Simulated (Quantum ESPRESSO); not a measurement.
## CaFeAsF: magnetism against uniaxial strain

Aim: follow moments and order energies of CaFeAsF with uniaxial strain.

Calculated with Quantum ESPRESSO 7.5; LDA; plane waves with GBRV 1.5 LDA potentials, no spin-orbit coupling.

This is a report of a sequence of runs, with most program output left out.

## Step 1: Set-up

It takes space group Pmmn (No. 59, orthorhombic). The conventional cell has a = 3.933 Å, b = 3.981 Å, c = 9.019 Å, α = 90.00°, β = 90.00°, γ = 90.00°. Ca has 4 F at 2.36 to 2.37 Å and 4 As at 3.21 Å nearest. Fe has 4 As at 2.51 to 2.62 Å and 4 Fe at 2.80 Å nearest. Nearest to As lie 4 Fe at 2.51 to 2.62 Å and 4 Ca at 3.21 Å. Nearest to F lie 4 Ca at 2.36 to 2.37 Å. Farther neighbours and most contacts between anions are not listed.

Structure file:

```cif
data_structure
_symmetry_space_group_name_H-M 'P 1'
_symmetry_Int_Tables_number 1
_cell_length_a 3.9333
_cell_length_b 3.9813
_cell_length_c 9.0189
_cell_angle_alpha 90.000
_cell_angle_beta 90.000
_cell_angle_gamma 90.000
_cell_volume 141.23
loop_
_atom_site_label
_atom_site_type_symbol
_atom_site_fract_x
_atom_site_fract_y
_atom_site_fract_z
_atom_site_occupancy
Ca1 Ca 0.50000 0.00000 0.14410 1
Ca2 Ca 0.00000 0.50000 0.85591 1
Fe3 Fe 0.50000 0.50000 0.49186 1
Fe4 Fe 0.00000 0.00000 0.50814 1
As5 As 0.50000 0.00000 0.68090 1
As6 As 0.00000 0.50000 0.31910 1
F7 F 0.50000 0.50000 0.00055 1
F8 F 0.00000 0.00000 0.99945 1
```

The cell comes from Materials Project 2023-11-01, a database of computed structures, and need not be the stable phase.

## Step 2: Factor along z 0.94, ferro ++

Lengths along Cartesian z scale by the factor. Atoms keep their fractional places. Seeded atoms are those given a starting moment.

Contents of pw.in:

```
&CONTROL
  calculation = 'scf'
  prefix = 'pwscf'
  outdir = './tmp'
  pseudo_dir = './pseudo'
  disk_io = 'nowf'
  tprnfor = .true.
  tstress = .true.
/
&SYSTEM
  ibrav = 0
  nat = 8
  ntyp = 4
  ecutwfc = 40
  ecutrho = 280
  nbnd = 53
  occupations = 'smearing'
  smearing = 'fd'
  degauss = 0.00367493
  nspin = 2
  starting_magnetization(1) = 0
  starting_magnetization(2) = 0.175
  starting_magnetization(3) = 0
  starting_magnetization(4) = 0
/
&ELECTRONS
  conv_thr = 1.6d-08
  electron_maxstep = 150
  mixing_beta = 0.3
/
ATOMIC_SPECIES
Ca     40.0780 ca_lda_v1.uspp.F.UPF
Fe     55.8450 fe_lda_v1.5.uspp.F.UPF
As     74.9216 as_lda_v1.uspp.F.UPF
F      18.9984 f_lda_v1.4.uspp.F.UPF
CELL_PARAMETERS angstrom
   3.9333360000    0.0000000000    0.0000000000
   0.0000000000    3.9812760000    0.0000000000
   0.0000000000    0.0000000000    8.4777829200
ATOMIC_POSITIONS crystal
Ca      0.5000000000    0.0000000000    0.1440950000
Ca      0.0000000000    0.5000000000    0.8559050000
Fe      0.5000000000    0.5000000000    0.4918570000
Fe      0.0000000000    0.0000000000    0.5081430000
As      0.5000000000    0.0000000000    0.6809000000
As      0.0000000000    0.5000000000    0.3191000000
F       0.5000000000    0.5000000000    0.0005490000
F       0.0000000000    0.0000000000    0.9994510000
K_POINTS automatic
8 8 4 0 0 0
```

Command:

```sh
> OMP_NUM_THREADS=1 mpirun -n 4 pw.x -nk 4 -in pw.in > pw.out
```

The job ended after 5.5 min (4 MPI ranks of Arm Neoverse V1, shared host; peak memory 1.1 GiB; 22 min of CPU time).

Spin moment in the atom's sphere by atom:

| atom | spin moment in the atom's sphere (μB) |
| --- | --- |
| Ca1 | 0.00 |
| Ca2 | 0.00 |
| Fe3 | 2.25 |
| Fe4 | 2.25 |
| As5 | -0.04 |
| As6 | -0.04 |
| F7 | 0.00 |
| F8 | 0.00 |

Numbers from this step:

| Item | Value |
| --- | --- |
| smearing term TS | 0.04902 eV |
| pressure | -10.55 GPa |
| magnetization | 4.546 μB |
| absolute magnetization | 4.884 μB |
| final state | ferromagnetic |

## Step 3: Factor along z 0.94, antiferro +-

Edit pw.in of step 2 so:

```diff
@@ -12,6 +12,6 @@
   nat = 8
-  ntyp = 4
+  ntyp = 5
   ecutwfc = 40
   ecutrho = 280
-  nbnd = 53
+  nbnd = 50
   occupations = 'smearing'
@@ -22,4 +22,5 @@
   starting_magnetization(2) = 0.175
-  starting_magnetization(3) = 0
+  starting_magnetization(3) = -0.175
   starting_magnetization(4) = 0
+  starting_magnetization(5) = 0
 /
@@ -32,3 +33,4 @@
 Ca     40.0780 ca_lda_v1.uspp.F.UPF
-Fe     55.8450 fe_lda_v1.5.uspp.F.UPF
+Fe1    55.8450 fe_lda_v1.5.uspp.F.UPF
+Fe2    55.8450 fe_lda_v1.5.uspp.F.UPF
 As     74.9216 as_lda_v1.uspp.F.UPF
@@ -42,4 +44,4 @@
 Ca      0.0000000000    0.5000000000    0.8559050000
-Fe      0.5000000000    0.5000000000    0.4918570000
-Fe      0.0000000000    0.0000000000    0.5081430000
+Fe1     0.5000000000    0.5000000000    0.4918570000
+Fe2     0.0000000000    0.0000000000    0.5081430000
 As      0.5000000000    0.0000000000    0.6809000000
```

The job ended after 5.4 min (4 MPI ranks; peak memory 1.1 GiB; 21 min of CPU time).

Spin moment in the atom's sphere by atom:

```csv
atom,spin moment in the atom's sphere (μB)
Ca1,0.00
Ca2,0.00
Fe3,2.18
Fe4,-2.18
As5,0.00
As6,0.00
F7,0.00
F8,0.00
```

This step gave:

| Quantity | Value |
| --- | --- |
| smearing term TS | 0.04647 eV |
| pressure | -10.85 GPa |
| magnetization | 0 μB |
| absolute magnetization | 4.833 μB |
| final state | antiferromagnetic |

## Step 4: Factor along z 0.94, no spin polarisation

Edit pw.in of step 3 so:

```diff
@@ -12,3 +12,3 @@
   nat = 8
-  ntyp = 5
+  ntyp = 4
   ecutwfc = 40
@@ -19,8 +19,2 @@
   degauss = 0.00367493
-  nspin = 2
-  starting_magnetization(1) = 0
-  starting_magnetization(2) = 0.175
-  starting_magnetization(3) = -0.175
-  starting_magnetization(4) = 0
-  starting_magnetization(5) = 0
 /
@@ -33,4 +27,3 @@
 Ca     40.0780 ca_lda_v1.uspp.F.UPF
-Fe1    55.8450 fe_lda_v1.5.uspp.F.UPF
-Fe2    55.8450 fe_lda_v1.5.uspp.F.UPF
+Fe     55.8450 fe_lda_v1.5.uspp.F.UPF
 As     74.9216 as_lda_v1.uspp.F.UPF
@@ -44,4 +37,4 @@
 Ca      0.0000000000    0.5000000000    0.8559050000
-Fe1     0.5000000000    0.5000000000    0.4918570000
-Fe2     0.0000000000    0.0000000000    0.5081430000
+Fe      0.5000000000    0.5000000000    0.4918570000
+Fe      0.0000000000    0.0000000000    0.5081430000
 As      0.5000000000    0.0000000000    0.6809000000
```

The job ended after 2.2 min (4 MPI ranks; peak memory 0.79 GiB; 8.8 min of CPU time).

Read from the output:

* smearing term TS: 0.04545 eV
* pressure: -14.67 GPa
* final state: non-magnetic (no spin polarisation)

## Step 5: Factor along z 1.06, ferro ++

Edit pw.in of step 4 so:

```diff
@@ -15,3 +15,3 @@
   ecutrho = 280
-  nbnd = 50
+  nbnd = 53
   occupations = 'smearing'
@@ -19,2 +19,7 @@
   degauss = 0.00367493
+  nspin = 2
+  starting_magnetization(1) = 0
+  starting_magnetization(2) = 0.175
+  starting_magnetization(3) = 0
+  starting_magnetization(4) = 0
 /
@@ -33,3 +38,3 @@
    0.0000000000    3.9812760000    0.0000000000
-   0.0000000000    0.0000000000    8.4777829200
+   0.0000000000    0.0000000000    9.5600530800
 ATOMIC_POSITIONS crystal
```

The job ended after 7.1 min (4 MPI ranks; peak memory 1.2 GiB; 29 min of CPU time).

Numbers from this step:

```yaml
smearing_term_ts: 0.03447 eV
pressure: -14.48 GPa
magnetization: 5.862 μB
absolute_magnetization: 6.131 μB
final_state: ferromagnetic
largest_moment: 2.829 μB
```

## Step 6: What a mistake does

As a test, an input with a fault in it is run.

Edit pw.in of step 5 so:

```diff
@@ -27,3 +27,3 @@
   conv_thr = 1.6d-08
-  electron_maxstep = 150
+  electron_maxstep = 60
   mixing_beta = 0.3
@@ -38,4 +38,4 @@
    0.0000000000    3.9812760000    0.0000000000
-   0.0000000000    0.0000000000    9.5600530800
-ATOMIC_POSITIONS crystal
+   0.0000000000    0.0000000000    9.0189180000
+ATOMIC_POSITIONS angstrom
 Ca      0.5000000000    0.0000000000    0.1440950000
```

Wall time 2.6 min (4 MPI ranks); peak memory 1.3 GiB.

Residual by cycle:

cycle, log10 residual and a bar from the least value:
```
        1        3.0 ##############################
        2        2.4 ######################
        3        1.2 ####
        4        0.9
```

The run was cut off at its time limit.

After 4 cycles the residual stands at 8.1.

The fault put into the input: positions in crystal units declared as angstrom.

## Step 7: Trends

The runs not shown differ from these in the moved quantity alone.

Final states:

| c axis | ferro ++ | antiferro +- | no spin polarisation |
| --- | --- | --- | --- |
| 0.94 | ferromagnetic | antiferromagnetic | non-magnetic |
| 0.97 | ferromagnetic | antiferromagnetic | non-magnetic |
| 1 | ferromagnetic | antiferromagnetic | non-magnetic |
| 1.03 | ferromagnetic | antiferromagnetic | non-magnetic |
| 1.06 | ferromagnetic | antiferromagnetic | non-magnetic |

Table of largest site moment by c axis:

```csv
c axis (factor),ferro ++ (μB),antiferro +- (μB)
0.9400,2.25,2.18
0.9700,2.47,2.32
1.0000,2.63,2.44
1.0300,2.76,2.54
1.0600,2.83,2.63
```

Energy less that of the parallel start against c axis; values in meV a seeded atom:

```
c axis (factor)  antiferro +-  no spin polarisation
         0.9400          -136                  49.2
         0.9700         -99.2                   148
         1.0000         -57.3                   254
         1.0300         -12.0                   365
         1.0600          32.4                   475
```

The energy over the lowest by c axis; values in meV an atom:

```
c axis (factor)  ferro ++  antiferro +-  no spin polarisation
         0.9400      33.9             0                  46.2
         0.9700      61.9          37.1                  98.9
         1.0000      95.6          81.3                   159
         1.0300       135           132                   226
         1.0600       180           188                   299
```

## Step 8: What came out

* moment, parallel start: 2.25 to 2.83 μB
* states met from these starts: antiferromagnetic and ferromagnetic

The moment of the parallel start goes from 2.25 μB at 0.94 to 2.83 μB at 1.06. The net moment of the cell goes from 4.55 to 5.86 μB. The radius of the spheres follows the nearest distance, so part of the change of the site moments is the spheres'. The largest moment of the start antiferro +- lies between 2.18 and 2.63 μB. The start antiferro +- crosses the parallel one in energy within the series: it lies lower at 0.94, 0.97, 1 and 1.03. No Hubbard term acts here. In such compounds local and semilocal functionals without one often delocalise the d electrons, and can shrink or lose moments and miss the size, sign and order of the couplings. The smearing term is large for its width, so states at the Fermi level are partly filled: at this level the cell is a metal or has a gap of a few widths at most.

[Logs and program files are shortened in this print: banners, set-up blocks, solver, clock and traceback lines can be left out without a mark of their own.]

[Logs are printed without paths, hosts, clocks, repeated set-up lines and the standing remarks that a program may print on its own settings, such as how far it seeks lower states.]

[Hosts, paths, dates, database ids (printed as entryN), source tags and the programs' standing remarks are cut or masked in the printed files.]

[Where a cell is said to come from a database of computed structures, the database is the Materials Project.]
